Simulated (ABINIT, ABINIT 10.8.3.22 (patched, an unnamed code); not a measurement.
# Converging GW for RbCl (Pm-3m) in ABINIT

Wanted: a converged G0W0 gap of RbCl (Pm-3m), or an estimate of the limit.

Main program and level: ABINIT 10.8.3.22 (patched build); LDA and many-body steps on it, plane waves.

This is a report of a sequence of runs, with most program output left out.

**1. Set-up**

It takes space group Pm-3m (No. 221, cubic). The conventional cell has a = 3.936 Å, b = 3.936 Å, c = 3.936 Å, α = 90.00°, β = 90.00°, γ = 90.00°. Rb has 8 Cl at 3.41 Å nearest. Nearest to Cl lie 8 Rb at 3.41 Å. Farther neighbours and most contacts between anions are not listed.

The cell and positions are those that the Materials Project relaxed with its own functionals (PBE, PBE+U or r2SCAN), kept fixed. This is not the form that RbCl usually takes at ambient conditions.

**2. Empty states on the mesh, 2×2×2 mesh, 117 bands**

This step: ABINIT 10.8.3.22 (patched build); DFT, LDA, plane waves, norm-conserving pseudopotentials.

The sums over transitions need many empty states on a uniform mesh; this step solves for them.

run.abi

```
acell 3*1.0 Angstrom
rprim 
  3.935970510000 0.000000000000 0.000000000000
  0.000000000000 3.935970510000 0.000000000000
  0.000000000000 0.000000000000 3.935970510000
ntypat 2
znucl 37 17
natom 2
typat 1 2
xred 
  0.000000000000 0.000000000000 0.000000000000
  0.500000000000 0.500000000000 0.500000000000
pp_dirpath "pseudos"
pseudos "Rb.upf, Cl.upf"
ecut 24
ngkpt 2 2 2
nshiftk 1
shiftk 0 0 0
kptopt 1
chksymbreak 0
iscf -2
irdden 1
istwfk *1
nband 117
nbdbuf 10
tolwfr 1e-09
nstep 60
prtvol 0
indata_prefix "in"
outdata_prefix "out"
tmpdata_prefix "tmp"
```

The run is started by

```sh
$ abinit run.abi > log
```

It took 49 s on 1 MPI rank of Arm Neoverse N1, shared host; peak memory 0.07 GiB.

Numbers from this step:

```yaml
gap: 4.523 eV
k_of_the_valence_top: 0.5, 0.5, 0
k_of_the_conduction_bottom: 0, 0, 0
least_direct_gap: 4.620 eV
k_points_computed: 4
lowest_point_of_the_top_converged_band_above_the_valence_top: 73.7614 eV
```

On this mesh the gap is 4.523 eV.

The density comes from a self-consistent run that is not shown.

**3. Screening, 2×2×2 mesh, 20 bands, screening to 62.6 eV**

The RPA dielectric matrix is built and inverted for each q.

This step: RPA screening on LDA, plane waves, norm-conserving pseudopotentials.

Edit run.abi of step 2 so:

```diff
@@ -20,10 +20,11 @@
 chksymbreak 0
-iscf -2
-irdden 1
 istwfk *1
-nband 117
-nbdbuf 10
-tolwfr 1e-09
-nstep 60
-prtvol 0
+occopt 1
+irdwfk 1
+optdriver 3
+nband 20
+ecuteps 2.3
+inclvkb 2
+awtr 1
+symchi 1
 indata_prefix "in"
```

The run is started by

```sh
$ abinit run.abi > log
```

Elapsed: 4 s, on 1 MPI rank; peak memory 0.09 GiB.

Numbers from this step:

```
ε∞ with local fields, on this mesh, along the program's q direction : 3.079
the same without local fields                                       : 3.511
plasma frequency                                                    : 19.02 eV
plane waves in the screening matrix                                 : 81
```

Local fields lower ε∞ by 12 %. On a Γ-centred mesh this coarse the value itself is usually too large, while a short band sum pulls it down.

**4. 20 bands, 62.6 eV**

The self-energy is evaluated for the states that the input lists, and the levels follow from it, in one-shot runs by the linearised quasiparticle equation.

This step: G0W0 on LDA, plane waves, norm-conserving pseudopotentials.

Edit run.abi of step 3 so:

```diff
@@ -23,8 +23,17 @@
 irdwfk 1
-optdriver 3
+optdriver 4
 nband 20
+gwcalctyp 0
+ecutsigx 24
+symsigma 1
+nkptgw 2
+kptgw 
+  0.5000000000 0.5000000000 0.0000000000
+  0.0000000000 0.0000000000 0.0000000000
+bdgw 
+  6 10
+  6 11
 ecuteps 2.3
-inclvkb 2
-awtr 1
-symchi 1
+irdscr 1
+ppmodel 1
 indata_prefix "in"
```

The run is started by

```sh
$ abinit run.abi > log
```

It took 4.3 s on 1 MPI rank; peak memory 0.11 GiB.

This step gave:

| Property | Result |
| --- | --- |
| G0W0 gap on the points computed | 7.346 eV |
| starting gap on the mesh | 4.523 eV |
| k of the valence top | 0.5, 0.5, 0 |
| k of the conduction bottom | 0, 0, 0 |
| Z at the valence top | 0.816 |
| Z at the conduction bottom | 0.866 |
| least direct G0W0 gap on the computed points | 7.433 eV |

The gap on the mesh goes from 4.52 eV to 7.35 eV, a correction of +2.82 eV.

**5. Screening, 2×2×2 mesh, 48 bands, screening to 114.3 eV**

This step: RPA screening on LDA, plane waves, norm-conserving pseudopotentials.

Edit run.abi of step 4 so:

```diff
@@ -23,17 +23,8 @@
 irdwfk 1
-optdriver 4
-nband 20
-gwcalctyp 0
-ecutsigx 24
-symsigma 1
-nkptgw 2
-kptgw 
-  0.5000000000 0.5000000000 0.0000000000
-  0.0000000000 0.0000000000 0.0000000000
-bdgw 
-  6 10
-  6 11
-ecuteps 2.3
-irdscr 1
-ppmodel 1
+optdriver 3
+nband 48
+ecuteps 4.2
+inclvkb 2
+awtr 1
+symchi 1
 indata_prefix "in"
```

The run is started by

```sh
$ abinit run.abi > log
```

Elapsed: 6.9 s, on 1 MPI rank; peak memory 0.11 GiB.

Numbers from this step:

- ε∞ with local fields, on this mesh, along the program's q direction: 3.091
- the same without local fields: 3.581
- plasma frequency: 19.02 eV
- plane waves in the screening matrix: 171

**6. 48 bands, 114.3 eV**

This step: G0W0 on LDA, plane waves, norm-conserving pseudopotentials.

Edit run.abi of step 5 so:

```diff
@@ -23,8 +23,17 @@
 irdwfk 1
-optdriver 3
+optdriver 4
 nband 48
+gwcalctyp 0
+ecutsigx 24
+symsigma 1
+nkptgw 2
+kptgw 
+  0.5000000000 0.5000000000 0.0000000000
+  0.0000000000 0.0000000000 0.0000000000
+bdgw 
+  6 10
+  6 11
 ecuteps 4.2
-inclvkb 2
-awtr 1
-symchi 1
+irdscr 1
+ppmodel 1
 indata_prefix "in"
```

The run is started by

```sh
$ abinit run.abi > log
```

Wall time 9.7 s (1 MPI rank); peak memory 0.12 GiB.

This step gave:

- G0W0 gap on the points computed: 7.275 eV
- starting gap on the mesh: 4.523 eV
- k of the valence top: 0.5, 0.5, 0
- k of the conduction bottom: 0, 0, 0
- Z at the valence top: 0.801
- Z at the conduction bottom: 0.856
- least direct G0W0 gap on the computed points: 7.369 eV

Against G0W0 in ABINIT (2×2×2 mesh, 20 bands, screening to 62.6 eV, Godby-Needs plasmon pole), the gap moves by −0.071 eV.

**7. Screening, 2×2×2 mesh, 107 bands, screening to 176.9 eV**

This step: RPA screening on LDA, plane waves, norm-conserving pseudopotentials.

Edit run.abi of step 6 so:

```diff
@@ -23,17 +23,8 @@
 irdwfk 1
-optdriver 4
-nband 48
-gwcalctyp 0
-ecutsigx 24
-symsigma 1
-nkptgw 2
-kptgw 
-  0.5000000000 0.5000000000 0.0000000000
-  0.0000000000 0.0000000000 0.0000000000
-bdgw 
-  6 10
-  6 11
-ecuteps 4.2
-irdscr 1
-ppmodel 1
+optdriver 3
+nband 107
+ecuteps 6.5
+inclvkb 2
+awtr 1
+symchi 1
 indata_prefix "in"
```

The run is started by

```sh
$ abinit run.abi > log
```

Run time: 19 s. Hardware: 1 MPI rank; peak memory 0.18 GiB.

Numbers from this step:

| Quantity | Value |
| --- | --- |
| ε∞ with local fields, on this mesh, along the program's q direction | 3.091 |
| the same without local fields | 3.584 |
| plasma frequency | 19.02 eV |
| plane waves in the screening matrix | 341 |

**8. 107 bands, 176.9 eV**

This step: G0W0 on LDA, plane waves, norm-conserving pseudopotentials.

Edit run.abi of step 7 so:

```diff
@@ -23,8 +23,17 @@
 irdwfk 1
-optdriver 3
+optdriver 4
 nband 107
+gwcalctyp 0
+ecutsigx 24
+symsigma 1
+nkptgw 2
+kptgw 
+  0.5000000000 0.5000000000 0.0000000000
+  0.0000000000 0.0000000000 0.0000000000
+bdgw 
+  6 10
+  6 11
 ecuteps 6.5
-inclvkb 2
-awtr 1
-symchi 1
+irdscr 1
+ppmodel 1
 indata_prefix "in"
```

The run is started by

```sh
$ abinit run.abi > log
```

Wall time 55 s (1 MPI rank); peak memory 0.21 GiB.

Numbers from this step:

* G0W0 gap on the points computed: 7.386 eV
* starting gap on the mesh: 4.523 eV
* k of the valence top: 0.5, 0.5, 0
* k of the conduction bottom: 0, 0, 0
* least direct G0W0 gap on the computed points: 7.476 eV

Against G0W0 in ABINIT (2×2×2 mesh, 48 bands, screening to 114.3 eV, Godby-Needs plasmon pole), the gap moves by +0.111 eV.

**9. Side by side**

Times are wall times on 1 MPI rank of Arm Neoverse N1, shared host, good to a factor of about two. A run's time includes the screening step that it read.

```tsv
run	mesh	bands	screening cutoff (eV)	DFT gap (eV)	gap on the mesh (eV)	direct (eV)	ε∞ used	time
20 bands, 62.6 eV	2×2×2	20	62.6	4.523	7.346	7.433	3.08	8.2 s
48 bands, 114.3 eV	2×2×2	48	114.3	4.523	7.275	7.369	3.09	17 s
107 bands, 176.9 eV	2×2×2	107	176.9	4.523	7.386	7.476	3.09	74 s
```

**10. Summary of results**

```json
{
  "20 bands, 62.6 eV": "7.346 eV",
  "48 bands, 114.3 eV": "7.275 eV",
  "107 bands, 176.9 eV": "7.386 eV",
  "known limits": "not at the basis limit; no spin-orbit coupling; coarse k mesh"
}
```

From the first rung to the last the gap moves by +0.04 eV for 9.0 times the time. The gap turns back along the series, so no limit is drawn from it. In the G0W0 runs levels were corrected at 2 k points alone, so a gap called «on the mesh» is the least over those, and an edge elsewhere would be missed. The 2×2×2 mesh is coarse for this cell, which bears on the long-range parts of exchange and screening. The many-body steps are scalar-relativistic: spin-orbit coupling is not in them.

[Paths, hosts, dates, memory and timing lines, banners, echoed tables and standing remarks are left out of the program output.]

[Logs are printed without paths, hosts, clocks, repeated set-up lines and the standing remarks that a program may print on its own settings, such as how far it seeks lower states.]

[Runs of the session that timed out or met a known fault of the program may be left out.]

[Hosts, paths, dates, database ids (printed as entryN), source tags and the programs' standing remarks are cut or masked in the printed files.]

[G0W0 gaps are taken among the corrected bands and points alone; a level outside them can change the order at an edge.]

[Where the unnamed code stands beside ABINIT at settings called matched, ABINIT's density can come from a denser mesh and the files from another edition; pairs whose starting gaps differed by over 0.03 eV were left out, so agreement reads better than it is.]
